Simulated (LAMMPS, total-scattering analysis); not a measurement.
# 92SiO2-2Al2O3-2SnO2-3MgO (mol %): melt, cool and scatter

Aim: a model of 92SiO2-2Al2O3-2SnO2-3MgO (mol %) on cooling, with the X-ray and neutron patterns it would give.

Method: classical molecular dynamics (LAMMPS) with the Morse and Coulomb pair potential with partial charges (Pedone, Malavasi, Menziani, Cormack and Segre, J. Phys. Chem. B 110, 11780 (2006)). Composition: Si 30.7, Al 1.5, Sn 0.6, Mg 1.1, O 66.0 atom %; 798 atoms.

## The run

The step of 2 fs has to resolve the fastest vibration, that of the lightest atoms and stiffest bonds. The random start is relaxed with capped moves and melted at fixed volume, so that it is forgotten as far as a few ps allow. The hottest part of the cooling also runs at fixed volume, because an open network can foam at zero pressure; below that the barostat finds the density. Long-range Coulomb forces go by PPPM, as in the potential's fit.

in.lmp:

```
# melt and quench of 92SiO2-2Al2O3-2SnO2-3MgO (mol %)
units metal
atom_style charge
boundary p p p
region box block 0 22.7916 0 22.7916 0 22.7916
create_box 5 box
mass 1 28.0850   # Si
mass 2 26.9815   # Al
mass 3 118.7100   # Sn
mass 4 24.3050   # Mg
mass 5 15.9990   # O
create_atoms 1 random 245 531 NULL overlap 1.5 maxtry 2000
create_atoms 2 random 12 538 NULL overlap 1.5 maxtry 2000
create_atoms 3 random 5 545 NULL overlap 1.5 maxtry 2000
create_atoms 4 random 9 552 NULL overlap 1.5 maxtry 2000
create_atoms 5 random 527 559 NULL overlap 1.5 maxtry 2000
pair_style hybrid/overlay pedone 5.5 coul/long 8.0
pair_coeff * * coul/long
pair_coeff 1 5 pedone 0.340554 2.006700 2.100000 1   # Si-O
pair_coeff 2 5 pedone 0.361581 1.900442 2.164818 0.9   # Al-O
pair_coeff 3 5 pedone 0.079400 2.156770 2.633076 3   # Sn-O
pair_coeff 4 5 pedone 0.038908 2.281000 2.586153 5   # Mg-O
pair_coeff 5 5 pedone 0.042395 1.379316 3.618701 22   # O-O
set type 1 charge 2.4
set type 2 charge 1.8
set type 3 charge 2.4
set type 4 charge 1.2
set type 5 charge -1.2
kspace_style pppm 1.0e-4
neigh_modify delay 0 every 1 check yes
thermo_style custom step time temp pe press density
thermo_modify norm yes
timestep 0.002
thermo 100
minimize 1e-4 1e-4 200 2000
reset_timestep 0
velocity all create 4000 532 mom yes dist gaussian
fix lim all nve/limit 0.05
fix lan all langevin 4000 4000 0.2 533 zero yes
thermo 500
run 1000 post no
unfix lim
unfix lan
thermo 1333
fix md all nvt temp 4000 4000 0.2
run 4000 post no
unfix md
thermo 4500
fix md all nvt temp 4000 2200 0.2
run 9000 post no
unfix md
thermo 400
fix md all npt temp 2200 1800 0.2 iso 0 0 2
run 2000 post no
unfix md
thermo 1250
fix md all npt temp 1800 1800 0.2 iso 0 0 2
run 2500 post no
unfix md
print "== production at 1800 K"
dump d all custom 200 s0.traj id type xu yu zu
dump_modify d sort id format float %.3f
thermo 100
fix md all npt temp 1800 1800 0.2 iso 0 0 2
run 4000 post no
unfix md
undump d
[... 1 more blocks of the same form, at 900 K ...]
thermo 600
fix md all npt temp 900 300 0.2 iso 0 0 2
run 3000 post no
unfix md
thermo 1250
fix md all npt temp 300 300 0.2 iso 0 0 2
run 2500 post no
unfix md
print "== production at 300 K"
dump d all custom 200 s2.traj id type xu yu zu
dump_modify d sort id format float %.3f
thermo 100
fix md all npt temp 300 300 0.2 iso 0 0 2
run 4000 post no
unfix md
undump d
```

```console
$ lmp -in in.lmp -log none -nocite
```

```text
[a thinned log: between the lines shown up to 5 are left out unmarked, longer gaps are marked]
LAMMPS (22 Jul 2025 - Update 4)
Created orthogonal box = (0 0 0) to (22.7916 22.7916 22.7916)
Created 245 atoms
Created 12 atoms
Created 5 atoms
Created 9 atoms
Created 527 atoms
PPPM initialization ...
  G vector (1/distance) = 0.37824595
  grid = 24 24 24
  estimated relative force accuracy = 7.7059446e-05
   Step          Time           Temp          PotEng         Press         Density
         0   0              0             -0.83512628     549419.99      2.3069995
       100   0.2            0             -16.97551      -32053.849      2.3069995
  Energy initial, next-to-last, final =
[... 8 lines left out ...]
   Step          Time           Temp          PotEng         Press         Density
[... 8 lines left out ...]
      9000   18             3068.7895     -16.80739      -18066.713      2.3069995
[... 8 lines left out ...]
     15600   31.2           1906.2191     -17.059565     -12752.931      2.3202119
[... 8 lines left out ...]
== production at 1800 K (one thermo line in eight is kept)
[... 8 lines left out ...]
   Step          Time           Temp          PotEng         Press         Density
[... 8 lines left out ...]
     27000   54             895.0056      -17.192946     -3585.1458      2.3724249
== production at 900 K (one thermo line in eight is kept)
     31100   62.2           915.68036     -17.202392      219.74956      2.3555153
[... 8 lines left out ...]
     34800   69.6           663.40631     -17.232102     -1791.0792      2.3699043
[... 8 lines left out ...]
     39000   78             290.08434     -17.281719     -2391.4684      2.3915824
Loop time of 12.5902 s on 1 MPI rank(s) for 2500 steps with 798 atoms
== production at 300 K (one thermo line in eight is kept)
   Step          Time           Temp          PotEng         Press         Density
     39000   78             290.08434     -17.28172      -2392.0431      2.3915824
     39800   79.6           299.92819     -17.282357      120.34859      2.394054
     40600   81.2           307.41703     -17.281919      1998.9282      2.393445
     41400   82.8           312.24036     -17.282133      1727.2487      2.4029546
     42200   84.4           299.77086     -17.283605      241.31947      2.395059
     43000   86             300.896       -17.283817      234.34328      2.3838919
Loop time of 20.0972 s on 1 MPI rank(s) for 4000 steps with 798 atoms
```

It took 3.4 min on 1 thread of Arm Neoverse V1, on a shared host, peak memory 0.1 GiB.

## Analysis

The totals are in Faber–Ziman form. Below 4 Å⁻¹ the partials are summed on the cell's own reciprocal vectors (from 0.28 Å⁻¹) and folded with a Gaussian of σ = 0.07 Å⁻¹; above it they are transforms of g(r) out to 11.3 Å, tapered over the last 40 %. X-rays take neutral-atom form factors, neutrons coherent lengths (Si 4.15071, Al 3.449, Sn 6.2239, Mg 5.375, O 5.8037 fm). G(r) = 4πrρ₀[g(r) − 1] carries the resolution of a Lorch-windowed transform up to 20 Å⁻¹. The patterns are simulated, not measured. The potential has fixed partial charges and no three-body term, so angles and changes of cation coordination with composition are its weak points, and some glasses come out too dense. Each stop is averaged over 20 or 21 frames.

```
T (K)  state  density (g/cm³)  first clear X-ray maximum (Å⁻¹)  its height (X-ray)  first clear neutron maximum (Å⁻¹)  its height (neutron)  Si–O (Å)  O around Si  Al–O (Å)  O on one former (%)      held  D over the elements, rough (10⁻⁹ m²/s)
 1800  rigid            2.343                             1.73                1.55                               1.69                  1.20      1.60         3.99      1.72                  6.9  pressure                                       -
  900  rigid            2.365                             1.75                1.61                               1.74                  1.23      1.61         4.00      1.73                  6.6  pressure                                       -
  300  rigid            2.387                             1.75                1.63                               1.74                  1.24      1.61         4.00      1.73                  6.5  pressure                                       -
```

neutron S(Q):

```tsv
Q (Å⁻¹)	1800 K	900 K	300 K
0.8	0.26	0.28	0.28
1.1	0.49	0.49	0.48
1.4	0.95	0.95	0.95
1.7	1.20	1.22	1.22
2.0	0.77	0.80	0.79
2.3	0.46	0.46	0.45
2.6	0.71	0.63	0.59
2.9	1.10	1.09	1.11
3.2	0.94	0.90	0.95
3.5	0.85	0.81	0.80
3.8	0.83	0.77	0.82
4.1	0.85	0.83	0.83
4.4	0.98	0.95	0.94
4.7	1.19	1.18	1.17
5.0	1.42	1.45	1.46
5.3	1.40	1.46	1.50
5.6	1.13	1.17	1.21
5.9	0.91	0.91	0.91
6.2	0.81	0.79	0.78
6.5	0.77	0.74	0.72
6.8	0.77	0.73	0.70
7.1	0.85	0.80	0.77
7.4	0.98	0.97	0.96
7.7	1.10	1.13	1.15
8.0	1.13	1.17	1.20
8.3	1.10	1.12	1.14
8.6	1.05	1.06	1.06
8.9	1.03	1.02	1.01
```

At 300 K the maxima of S(Q), Q in Å⁻¹ (height), are X-ray: 1.75 (1.63), 4.80 (1.51), 8.49 (1.18), 12.53 (1.14); neutron: 1.74 (1.24), 2.98 (1.17), 5.19 (1.53), 7.95 (1.20). Its shells:

```
 pair  first peak (Å)  g there  first minimum (Å)  g there                    neighbours  X-ray weight (f = Z)  neutron weight
 Si–O            1.61     20.3               2.06     0.01    4.0 O per Si, 1.9 Si per O                  0.43            0.35
 Al–O            1.73     12.3               2.38     0.06    4.1 O per Al, 0.1 Al per O                  0.02            0.01
 Mg–O            1.90      4.7               2.78     0.22    4.3 O per Mg, 0.1 Mg per O                  0.01            0.02
  O–O            2.60      5.4               3.18     0.54                           6.6                  0.27            0.53
Al–Mg            2.70      5.7               3.36     0.03  0.2 Mg per Al, 0.2 Al per Mg                  0.00            0.00
Si–Si            3.12      5.1               3.50     0.03                           3.7                  0.18            0.06
Si–Al            3.22      4.5               3.58     0.19  0.2 Al per Si, 4.4 Si per Al                  0.02            0.00
Si–Mg            3.39      2.9               3.88     0.65  0.2 Mg per Si, 5.5 Si per Mg                  0.01            0.01
```

Bonded neighbours (only these pairs count: cutoffs Si–O 2.06 Å, Al–O 2.38 Å, Mg–O 2.78 Å): Si: 4 100 %; Al: 4 90 %, 5 10 %; Mg: 3 19 %, 4 47 %, 5 22 %, 6 11 %; O: 1 3.8 %, 2 90 %, 3 6.2 %. Bridging oxygens per network former of four or fewer bonds: Si: Q3 14 %, Q4 86 %; Al: Q4 100 %. Oxygen by network formers bound (Si, B, P, Ge and Al count): one 6.5 %, two 92 %, three or more 1.6 %. O–Si–O peak at 110°, O–Al–O peak at 110° and Si–O–Si peak at 146°. These counts come from 4 frames.

**Reading.** From 1800 to 300 K the sample stays rigid on the time of the run, and the density goes from 2.343 to 2.387 g/cm³. The first Si–O shell holds 4.0 O at 1.61 Å, and g falls to nearly zero behind it. The first Al–O shell holds 4.1 O at 1.73 Å, and g falls to nearly zero behind it. Unlike atoms are nearest: the pair functions peak at 1.61 Å (Si–O) and 2.60 Å (O–O). The ratio of these peaks, 1.62 (±0.04), compares with 1.73 for a triangle, 1.63 for a tetrahedron and 1.41 for an octahedron, and Si has 4.0 anions. The weights that differ most between the probes (X-ray, neutron): O–O 0.27 and 0.53, Si–Si 0.18 and 0.06 and Si–O 0.43 and 0.35. At 2.98 Å⁻¹ neutrons show a peak (1.17) where X-rays give 0.53: term by term, w(S − 1) with f = Z as a rough X-ray weight: O–O +0.88 against +0.44, Si–O -0.72 against -0.89 and Si–Si +0.02 against +0.06 (neutron against X-ray). The first neutron maximum, at 1.74 Å⁻¹, has Q r₁ = 2.8, far below the 7.7 of dense packing: it marks order on a period of 3.6 Å, between structural units. The quench is many orders of magnitude faster than melt spinning, so the glass is little relaxed.

[Logs are printed without paths, hosts, clocks, repeated set-up lines and the standing remarks that a program may print on its own settings, such as how far it seeks lower states.]
